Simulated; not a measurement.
**CeO2: deformation potentials from strained cells**

What does a small strain do to the gap and valleys of CeO2? The cell was relaxed beforehand at this level; its volume lies 3.2 % under that of the starting entry.

Method: DFT PBEsol, scalar-relativistic, plane waves, PAW; PAW set soft_1.

## Step 1: Starting point

Symmetry: P4_2/mnm, No. 136, tetragonal system. The conventional cell has a = 5.076 Å, b = 5.076 Å, c = 3.603 Å, α = 90.00°, β = 90.00°, γ = 90.00°. Ce has 6 O at 2.25 Å nearest. Nearest to O lie 3 Ce at 2.25 Å. Farther neighbours and most contacts between anions are not listed.

## Step 2: Tight relaxation

The runs that follow take small differences, which need a base closer to rest than an ordinary relaxation gives.

input.yaml

```yaml
crystal:
  lattice:
    - [5.0760036281, 0.0, 0.0]
    - [0.0, 5.0760036281, 0.0]
    - [0.0, 0.0, 3.6034853141]
  atoms:
    - { symbol: Ce, position: [0.5, 0.5, 0.5] }
    - { symbol: Ce, position: [0.0, 0.0, 0.0] }
    - { symbol: O, position: [0.8129883974, 0.1870116026, 0.5] }
    - { symbol: O, position: [0.1870116026, 0.8129883974, 0.5] }
    - { symbol: O, position: [0.3129883974, 0.3129883974, 0.0] }
    - { symbol: O, position: [0.6870116026, 0.6870116026, 0.0] }
kpoints:
  mp_grid: { grid: [6, 6, 6] }
hamiltonian:
  xc: pbesol
  pseudopotentials: { kind: paw, paw: { folder: soft_1 }, xc_functional: pbe }
scf:
  occupations: { method: fixed }
output:
  forces: true
  stress: true
  eigenvalues: true
basis:
  ecutwfc: 600.0
relax:
  adjacent_minimum: "off"
  f_tol: 0.001
  max_steps: 60
  cell: { stress_tol: 0.01 }
```

Started as:

```
> dft run input.yaml --threads 4 --pin off --max-ram 16384MiB --backend cpu --events-out ev --progress --plain --runs-dir out
```

Numbers of over 12 decimals in the logs are rounded to 6 here.

The program printed:

```text
Engine: dft, aarch64-unknown-linux-gnu
Pseudopotentials: kind: paw
Pseudopotential: Ce, paw, valence charge 12, recommended cutoff 420 eV (normal), soft_1/Ce.paw
Pseudopotential: O, paw, valence charge 6, recommended cutoff 420 eV (normal), soft_1/O.paw
Functional definition: PBEsol
  exchange = pbesol_x
  correlation = pbesol_c
Crystal: 6 atoms, lattice volume = 92.847 Å³
[...]
cell:  # Å, volume = 92.8515 Å³
    - [5.075746, 0.0, 0.0]
    - [0.0, 5.075746, 0.0]
    - [0.0, 0.0, 3.604037]
  atoms:
    - { symbol: Ce, position: [0.5, 0.5, 0.5] }
    - { symbol: Ce, position: [0, 0, 0.0] }
    - { symbol: O, position: [0.813003, 0.186997, 0.5] }
    - { symbol: O, position: [0.186997, 0.813003, 0.5] }
    - { symbol: O, position: [0.313003, 0.313003, 0.0] }
    - { symbol: O, position: [0.686997, 0.686997, 0.0] }
[key lines of the parts left out:]
SCF converged after 5 iterations
Free energy (F): -15223.193962 eV
Fermi energy:    8.046824 eV
P = ⅓ Tr σ = -0.0003 GPa (-0.003 kbar)
```

Elapsed: 16 s, on 4 threads of Arm Neoverse V2, shared host; peak memory 0.54 GiB.

Little changed from the start: no atom moved by 0.005 Å and no cell edge by 0.1 %.

A gap read on the k-mesh alone can miss the band edges.

This step gave:

```
free energy                         : -15223.1940 eV
pressure                            : -3.10e-4 GPa
energy per atom                     : -2537.1990 eV
volume per atom                     : 15.48 Å³/atom
VBM k                               : 0, 0, 0
CBM k                               : -0.5, -0.5, 0
gap on the ground-state mesh        : 2.095 eV
direct gap on the ground-state mesh : 2.198 eV
```

## Step 3: Curvature at the band edges

Central differences along 13 directions give the curvature at each extremum. Two step lengths are used, which the caption names.

input.yaml

```yaml
crystal:
  lattice:
    - [5.0757457806, 0.0, 0.0]
    - [0.0, 5.0757457806, 0.0]
    - [0.0, 0.0, 3.604037437]
  atoms:
    - { symbol: Ce, position: [0.5, 0.5, 0.5] }
    - { symbol: Ce, position: [0.0, 0.0, 0.0] }
    - { symbol: O, position: [0.8130031678, 0.1869968322, 0.5] }
    - { symbol: O, position: [0.1869968322, 0.8130031678, 0.5] }
    - { symbol: O, position: [0.3130031678, 0.3130031678, 0.0] }
    - { symbol: O, position: [0.6869968322, 0.6869968322, 0.0] }
kpoints:
  mp_grid: { grid: [6, 6, 6] }
hamiltonian:
  xc: pbesol
  pseudopotentials: { kind: paw, paw: { folder: soft_1 }, xc_functional: pbe }
scf:
  occupations: { method: gaussian, width: 0.01 }
  n_extra_bands: 12
output:
  eigenvalues: true
  eigenstates:
    kpoints:
      - [-0.5, -0.5, 0.0]
      - [-0.49353736, -0.5, 0.0]
      - [-0.5, -0.49353736, 0.0]
      - [-0.5, -0.5, 0.004588803]
      - [-0.495430223, -0.495430223, 0.0]
      - [-0.495430223, -0.504569777, 0.0]
      - [-0.495430223, -0.5, 0.003244774]
      - [-0.495430223, -0.5, -0.003244774]
      [... 204 more points cut here ...]
basis:
  ecutwfc: 600.0
checkpoint:
  read: start.run
  write: ck
  compress: false
  write_wavefunctions: false
  write_every: 100000
```

The program printed:

```text
Warning: checkpoint.read: basis.xc_grid differs: saved 2, current 1 (points along each axis for each point of the dense box; where the key is left out runs that use forces, runs that use the stress, dielectric runs by a finite field, finite-displacement phonons, runs of phonons.displacement_patterns under a GGA or a meta-GGA, phonons by method: dfpt, dielectric runs by the response, runs on support functions, runs on [...]
[...]
--- Band table (eV; the first three rows and the last of 40) ---
  k-point 0: bands = [... 20 lower, 7.6159, 7.6159, 7.7573, 8.0468, 10.2444, 10.2444, 10.2762, 10.3958, ... 8 higher]
  k-point 1: bands = [... 20 lower, 7.4125, 7.7026, 7.7026, 7.7882, 10.2644, 10.2644, 10.3892, 10.4186, ... 8 higher]
  k-point 2: bands = [... 20 lower, 7.1195, 7.1567, 7.8921, 7.8921, 10.3096, 10.3096, 10.3458, 10.4328, ... 8 higher]
  k-point 39: bands = [... 20 lower, 7.3908, 7.3908, 7.5977, 7.5977, 10.2652, 10.2652, 10.3113, 10.3113, ... 8 higher]
[key lines of the parts left out:]
SCF converged after 2 iterations
Free energy (F): -15223.193987 eV
Fermi energy:    9.094091 eV
```

Wall time 12 s (4 threads); peak memory 0.77 GiB; 45 s of CPU time.

This step gave:

```yaml
gap: 2.095 eV
least_direct_gap_at_the_extrema: 2.197 eV
```

Principal masses from central differences at 0.008 and 0.03 1/Å; none where several bands meet, where no mass tensor could be fitted or where the gap at the point is too small for a parabola. Band extrema:

| band | point | k1 | k2 | k3 | valleys in the zone | degeneracy | E - E_VBM (eV) | direct gap there (eV) | m1 (m_e) | m2 (m_e) | m3 (m_e) | DOS mass of one valley (m_e) | conductivity mass (m_e) | non-parabolicity (1/eV) |
| --- | --- | --- | --- | --- | --- | --- | --- | --- | --- | --- | --- | --- | --- | --- |
| conduction | M | -0.5 | -0.5 | 0 | 1 | 2 | 2.095 | 2.66 | - | - | - | - | - | - |
| conduction | R | 0 | -0.5 | -0.5 | 2 | 2 | 2.207 | 2.57 | - | - | - | - | - | - |
| valence | Γ | 0 | 0 | 0 | 1 | 1 | 0 | 2.197 | 1.16 | 2.11 | 2.11 | 1.73 | 1.66 | - |
| valence | Z | 0 | 0 | -0.5 | 1 | 2 | -0.071 | 2.362 | - | - | - | - | - | - |

The refined gap is 2.095 eV, within a few meV of the value on the ground-state mesh. Spin–orbit coupling is left out, and with these heavy atoms it can move the edges and change the masses.

## Step 4: Strained cell: uniform, +0.5 %

Uniform scaling of the cell gives the volume potentials and the stiffness against it.

The cell differs from the one that the last finished run ended in (a 5.076 → 5.101 Å, b 5.076 → 5.101 Å, c 3.604 → 3.622 Å).

input.yaml

```yaml
crystal:
  lattice:
    - [5.1011245095, 0.0, 0.0]
    - [0.0, 5.1011245095, 0.0]
    - [0.0, 0.0, 3.6220576242]
  atoms:
    - { symbol: Ce, position: [0.5, 0.5, 0.5] }
    - { symbol: Ce, position: [0.0, 0.0, 0.0] }
    - { symbol: O, position: [0.8130031678, 0.1869968322, 0.5] }
    - { symbol: O, position: [0.1869968322, 0.8130031678, 0.5] }
    - { symbol: O, position: [0.3130031678, 0.3130031678, 0.0] }
    - { symbol: O, position: [0.6869968322, 0.6869968322, 0.0] }
kpoints:
  mp_grid: { grid: [4, 4, 6] }
hamiltonian:
  xc: pbesol
  pseudopotentials: { kind: paw, paw: { folder: soft_1 }, xc_functional: pbe }
scf:
  occupations: { method: gaussian, width: 0.01 }
  n_extra_bands: 9
output:
  forces: true
  stress: true
  eigenvalues: true
  eigenstates:
    kpoints: [[0.5, 0.5, 0.0], [0.0, 0.5, 0.5], [0.5, 0.0, 0.5], [0.0, 0.0, 0.0]]
  write_potential: true
  volumetric_format: npy
basis:
  ecutwfc: 600.0
relax:
  adjacent_minimum: "off"
  f_tol: 0.002
  max_steps: 30
```

The program printed:

```text
[...]
--- Relaxed structure (3 steps of the walk, 3 accepted, 0 SCFs on fresh bases) ---
  F+E_penalty+E_count = -15223.18400929 eV   max|allowed force component| = 2.894e-5 eV/Å
  atoms:
    - { symbol: Ce, position: [0.500000, 0.500000, 0.5] }
    - { symbol: Ce, position: [0, 0, 0] }
    - { symbol: O, position: [0.813270, 0.186730, 0.5] }
    - { symbol: O, position: [0.186730, 0.813270, 0.5] }
    - { symbol: O, position: [0.313270, 0.313270, 0] }
    - { symbol: O, position: [0.686730, 0.686730, 0] }
[key lines of the parts left out:]
SCF converged after 5 iterations
Free energy (F): -15223.184009 eV
Fermi energy:    8.875720 eV
P = ⅓ Tr σ = -2.2473 GPa (-22.473 kbar)
```

Elapsed: 6.2 s, on 4 threads; peak memory 0.52 GiB; 23 s of CPU time.

No atom moved by 0.005 Å in the relaxation.

From the run's Fermi level; bands 1 to 24 are filled. Levels at the listed points:

| k1 | k2 | k3 | band 22 (eV) | band 23 (eV) | band 24 (eV) | band 25 (eV) | band 26 (eV) | band 27 (eV) |
| --- | --- | --- | --- | --- | --- | --- | --- | --- |
| 0.5 | 0.5 | 0 | -1.607 | -1.595 | -1.595 | 1.009 | 1.009 | 1.203 |
| 0 | 0.5 | 0.5 | -1.739 | -1.429 | -1.429 | 1.117 | 1.117 | 1.136 |
| 0.5 | 0 | 0.5 | -1.739 | -1.429 | -1.429 | 1.117 | 1.117 | 1.136 |
| 0 | 0 | 0 | -1.473 | -1.337 | -1.009 | 1.107 | 1.107 | 1.141 |

The pressure is -2.25 GPa.

## Step 5: Strained cell: uniform, -0.5 %

The same strain reversed: the difference of the two runs gives the linear term.

The cell differs from the one that the last finished run ended in (a 5.101 → 5.050 Å, b 5.101 → 5.050 Å, c 3.622 → 3.586 Å).

input.yaml, as its differences from that of step 4:

```diff
@@ -2,5 +2,5 @@
   lattice:
-    - [5.1011245095, 0.0, 0.0]
-    - [0.0, 5.1011245095, 0.0]
-    - [0.0, 0.0, 3.6220576242]
+    - [5.0503670517, 0.0, 0.0]
+    - [0.0, 5.0503670517, 0.0]
+    - [0.0, 0.0, 3.5860172498]
   atoms:
```

The program printed:

```text
[...]
Crystal: 6 atoms, lattice volume = 91.466 Å³
Basis set: ecut = 600 eV, 3043 PW (Γ), exchange–correlation on 90×90×60 points (8 copies of the dense FFT grid, shifted against one another)
Bands: 33, of which v1, the nominal top of the filled ones, is band 24 counted from 1 (23 counted from 0)
Symmetry: 16 space group operations
[...]
--- Relaxed structure (3 steps of the walk, 3 accepted, 0 SCFs on fresh bases) ---
  F+E_penalty+E_count = -15223.18367946 eV   max|allowed force component| = 9.329e-6 eV/Å
  atoms:
    - { symbol: Ce, position: [0.5, 0.5, 0.500000] }
    - { symbol: Ce, position: [0, 0, 0.0] }
    - { symbol: O, position: [0.812732, 0.187268, 0.500000] }
    - { symbol: O, position: [0.187268, 0.812732, 0.500000] }
    - { symbol: O, position: [0.312732, 0.312732, 0.0] }
    - { symbol: O, position: [0.687268, 0.687268, 0.0] }
[key lines of the parts left out:]
SCF converged after 5 iterations
Free energy (F): -15223.183679 eV
Fermi energy:    9.316808 eV
P = ⅓ Tr σ = 2.4109 GPa (24.109 kbar)
```

Wall time 6.2 s (4 threads); peak memory 0.52 GiB; 23 s of CPU time.

Hardly anything moved in the relaxation; the energy changed by under 0.2 meV an atom.

From the run's Fermi level; bands 1 to 24 are filled. Levels at the listed points:

| k1 | k2 | k3 | band 22 (eV) | band 23 (eV) | band 24 (eV) | band 25 (eV) | band 26 (eV) | band 27 (eV) |
| --- | --- | --- | --- | --- | --- | --- | --- | --- |
| 0.5 | 0.5 | 0 | -1.634 | -1.631 | -1.631 | 1.087 | 1.087 | 1.302 |
| 0 | 0.5 | 0.5 | -1.761 | -1.388 | -1.388 | 1.203 | 1.203 | 1.22 |
| 0.5 | 0 | 0.5 | -1.761 | -1.388 | -1.388 | 1.203 | 1.203 | 1.22 |
| 0 | 0 | 0 | -1.482 | -1.336 | -1.086 | 1.195 | 1.195 | 1.225 |

The pressure is 2.41 GPa.

## Step 6: Strained cell: along x, +0.5 %

A stretch along x gives the potentials and stresses for that axis.

The cell differs from the one that the last finished run ended in (a 5.050 → 5.101 Å, b 5.050 → 5.076 Å, c 3.586 → 3.604 Å).

input.yaml, as its differences from that of step 5:

```diff
@@ -2,5 +2,5 @@
   lattice:
-    - [5.0503670517, 0.0, 0.0]
-    - [0.0, 5.0503670517, 0.0]
-    - [0.0, 0.0, 3.5860172498]
+    - [5.1011245095, 0.0, 0.0]
+    - [0.0, 5.0757457806, 0.0]
+    - [0.0, 0.0, 3.604037437]
   atoms:
```

The program printed:

```text
[...]
Crystal: 6 atoms, lattice volume = 93.316 Å³
Basis set: ecut = 600 eV, 3131 PW (Γ), exchange–correlation on 90×90×60 points (8 copies of the dense FFT grid, shifted against one another)
Bands: 33, of which v1, the nominal top of the filled ones, is band 24 counted from 1 (23 counted from 0)
Symmetry: 8 space group operations
[...]
--- Relaxed structure (3 steps of the walk, 3 accepted, 0 SCFs on fresh bases) ---
  F+E_penalty+E_count = -15223.19297268 eV   max|allowed force component| = 1.214e-3 eV/Å
  atoms:
    - { symbol: Ce, position: [0.500000, 0.500000, 0.5] }
    - { symbol: Ce, position: [0, 0, 0] }
    - { symbol: O, position: [0.812073, 0.185820, 0.5] }
    - { symbol: O, position: [0.187927, 0.814180, 0.5] }
    - { symbol: O, position: [0.312073, 0.314180, 0] }
    - { symbol: O, position: [0.687927, 0.685820, 0] }
[key lines of the parts left out:]
SCF converged after 7 iterations
Free energy (F): -15223.192973 eV
Fermi energy:    9.019960 eV
P = ⅓ Tr σ = -0.6497 GPa (-6.497 kbar)
```

Elapsed: 9.2 s, on 4 threads; peak memory 0.54 GiB; 35 s of CPU time.

Step by step:

| step | energy less that of the first step (eV) | largest force component (eV/Å) |
| --- | --- | --- |
| 1 | 0.0000 | 0.0067 |
| 2 | 0.0000 | 0.0030 |
| 3 | -0.0001 | 0.0012 |

Forces are held to the 8 operations that the run works with; a distortion that breaks them can't arise in this run.

Final coordinates:

```xyz
6
Lattice="5.1011 0.0000 0.0000 0.0000 5.0757 0.0000 0.0000 0.0000 3.6040" Properties=species:S:1:pos:R:3 pbc="T T T"
Ce    2.5506    2.5379    1.8020
Ce    0.0000    0.0000    0.0000
O     4.1425    0.9432    1.8020
O     0.9586    4.1326    1.8020
O     1.5919    1.5947    0.0000
O     3.5092    3.4810    0.0000
```

From the run's Fermi level; bands 1 to 24 are filled. Levels at the listed points:

| k1 | k2 | k3 | band 22 (eV) | band 23 (eV) | band 24 (eV) | band 25 (eV) | band 26 (eV) | band 27 (eV) |
| --- | --- | --- | --- | --- | --- | --- | --- | --- |
| 0.5 | 0.5 | 0 | -1.628 | -1.607 | -1.607 | 1.036 | 1.036 | 1.236 |
| 0 | 0.5 | 0.5 | -1.746 | -1.406 | -1.406 | 1.148 | 1.148 | 1.165 |
| 0.5 | 0 | 0.5 | -1.736 | -1.413 | -1.413 | 1.148 | 1.148 | 1.166 |
| 0 | 0 | 0 | -1.486 | -1.338 | -1.036 | 1.136 | 1.137 | 1.171 |

## Step 7: Strained cell: along x, -0.5 %

The opposite sign, so that central differences cancel the even orders.

The cell differs from the one that the last finished run ended in (a 5.101 → 5.050 Å).

input.yaml, as its differences from that of step 6:

```diff
@@ -2,3 +2,3 @@
   lattice:
-    - [5.1011245095, 0.0, 0.0]
+    - [5.0503670517, 0.0, 0.0]
     - [0.0, 5.0757457806, 0.0]
```

The program printed:

```text
[...]
Crystal: 6 atoms, lattice volume = 92.387 Å³
Basis set: ecut = 600 eV, 3087 PW (Γ), exchange–correlation on 90×90×60 points (8 copies of the dense FFT grid, shifted against one another)
Bands: 33, of which v1, the nominal top of the filled ones, is band 24 counted from 1 (23 counted from 0)
Symmetry: 8 space group operations
[...]
--- Relaxed structure (5 steps of the walk, 5 accepted, 0 SCFs on fresh bases) ---
  F+E_penalty+E_count = -15223.19302999 eV   max|allowed force component| = 6.041e-6 eV/Å
  atoms:
    - { symbol: Ce, position: [0.5, 0.5, 0.5] }
    - { symbol: Ce, position: [0, 0, 0.0] }
    - { symbol: O, position: [0.815323, 0.189496, 0.5] }
    - { symbol: O, position: [0.184677, 0.810504, 0.5] }
    - { symbol: O, position: [0.315323, 0.310504, 0.0] }
    - { symbol: O, position: [0.684677, 0.689496, 0.0] }
[key lines of the parts left out:]
SCF converged after 6 iterations
Free energy (F): -15223.193030 eV
Fermi energy:    9.168846 eV
P = ⅓ Tr σ = 0.6510 GPa (6.510 kbar)
```

The job ended after 15 s (4 threads; peak memory 0.55 GiB; 55 s of CPU time).

The steps of the relaxation:

| step | energy less that of the first step (eV) | largest force component (eV/Å) |
| --- | --- | --- |
| 1 | 0.0000 | 0.0077 |
| 2 | 0.0000 | 0.0034 |
| 3 | -0.0001 | 0.0028 |
| 4 | -0.0001 | 0.0004 |
| 5 | -0.0001 | 0.0000 |

Forces are held to the 8 operations that the run works with; a distortion that breaks them can't arise in this run.

The atoms that moved most (Å):

| atom | dx | dy | dz | length |
| --- | --- | --- | --- | --- |
| O4 | -0.012 | -0.013 | 0.000 | 0.017 |
| O5 | 0.012 | -0.013 | 0.000 | 0.017 |
| O3 | 0.012 | 0.013 | 0.000 | 0.017 |
| O6 | -0.012 | 0.013 | 0.000 | 0.017 |

The relaxed structure:

```
Ce O
1.0
     5.05037    0.00000    0.00000
     0.00000    5.07575    0.00000
     0.00000    0.00000    3.60404
Ce O
2 4
Direct
  0.50000 0.50000 0.50000
  0.00000 0.00000 0.00000
  0.81532 0.18950 0.50000
  0.18468 0.81050 0.50000
  0.31532 0.31050 0.00000
  0.68468 0.68950 0.00000
```

From the run's Fermi level; bands 1 to 24 are filled. Levels at the listed points:

| k1 | k2 | k3 | band 22 (eV) | band 23 (eV) | band 24 (eV) | band 25 (eV) | band 26 (eV) | band 27 (eV) |
| --- | --- | --- | --- | --- | --- | --- | --- | --- |
| 0.5 | 0.5 | 0 | -1.619 | -1.614 | -1.614 | 1.059 | 1.059 | 1.267 |
| 0 | 0.5 | 0.5 | -1.752 | -1.414 | -1.414 | 1.172 | 1.172 | 1.19 |
| 0.5 | 0 | 0.5 | -1.765 | -1.405 | -1.405 | 1.171 | 1.171 | 1.19 |
| 0 | 0 | 0 | -1.467 | -1.336 | -1.059 | 1.164 | 1.164 | 1.193 |

## Step 8: Strained cell: along z, +0.5 %

A stretch along z gives the potentials and stresses for that axis.

The cell differs from the one that the last finished run ended in (a 5.050 → 5.076 Å, c 3.604 → 3.622 Å).

input.yaml, as its differences from that of step 7:

```diff
@@ -2,5 +2,5 @@
   lattice:
-    - [5.0503670517, 0.0, 0.0]
+    - [5.0757457806, 0.0, 0.0]
     - [0.0, 5.0757457806, 0.0]
-    - [0.0, 0.0, 3.604037437]
+    - [0.0, 0.0, 3.6220576242]
   atoms:
```

The program printed:

```text
[...]
Crystal: 6 atoms, lattice volume = 93.316 Å³
Basis set: ecut = 600 eV, 3139 PW (Γ), exchange–correlation on 90×90×60 points (8 copies of the dense FFT grid, shifted against one another)
Bands: 33, of which v1, the nominal top of the filled ones, is band 24 counted from 1 (23 counted from 0)
Symmetry: 16 space group operations
[...]
F+E_penalty+E_count = -15223.19147943 eV   max|allowed force component| = 1.327e-3 eV/Å
  atoms:
    - { symbol: Ce, position: [0.5, 0.5, 0.5] }
    - { symbol: Ce, position: [0.0, 0.0, 0.0] }
    - { symbol: O, position: [0.8130031678, 0.1869968322, 0.5] }
    - { symbol: O, position: [0.1869968322, 0.8130031678, 0.5] }
    - { symbol: O, position: [0.3130031678, 0.3130031678, 0.0] }
    - { symbol: O, position: [0.6869968322, 0.6869968322, 0.0] }
[key lines of the parts left out:]
SCF converged after 3 iterations
Free energy (F): -15223.191479 eV
Fermi energy:    9.022852 eV
P = ⅓ Tr σ = -1.0025 GPa (-10.025 kbar)
```

Wall time 4.3 s (4 threads); peak memory 0.49 GiB; 16 s of CPU time.

From the run's Fermi level; bands 1 to 24 are filled. Levels at the listed points:

| k1 | k2 | k3 | band 22 (eV) | band 23 (eV) | band 24 (eV) | band 25 (eV) | band 26 (eV) | band 27 (eV) |
| --- | --- | --- | --- | --- | --- | --- | --- | --- |
| 0.5 | 0.5 | 0 | -1.607 | -1.593 | -1.593 | 1.032 | 1.032 | 1.234 |
| 0 | 0.5 | 0.5 | -1.757 | -1.43 | -1.43 | 1.141 | 1.141 | 1.161 |
| 0.5 | 0 | 0.5 | -1.757 | -1.43 | -1.43 | 1.141 | 1.141 | 1.161 |
| 0 | 0 | 0 | -1.456 | -1.336 | -1.032 | 1.134 | 1.134 | 1.162 |

[end of part 1 of 2]

[Launcher and loader lines and one remark on files are left out of these logs.]

[Logs are printed without paths, hosts, clocks, repeated set-up lines and the standing remarks that a program may print on its own settings, such as how far it seeks lower states.]

[Hosts, paths, dates, database ids (printed as entryN), source tags and the programs' standing remarks are cut or masked in the printed files.]
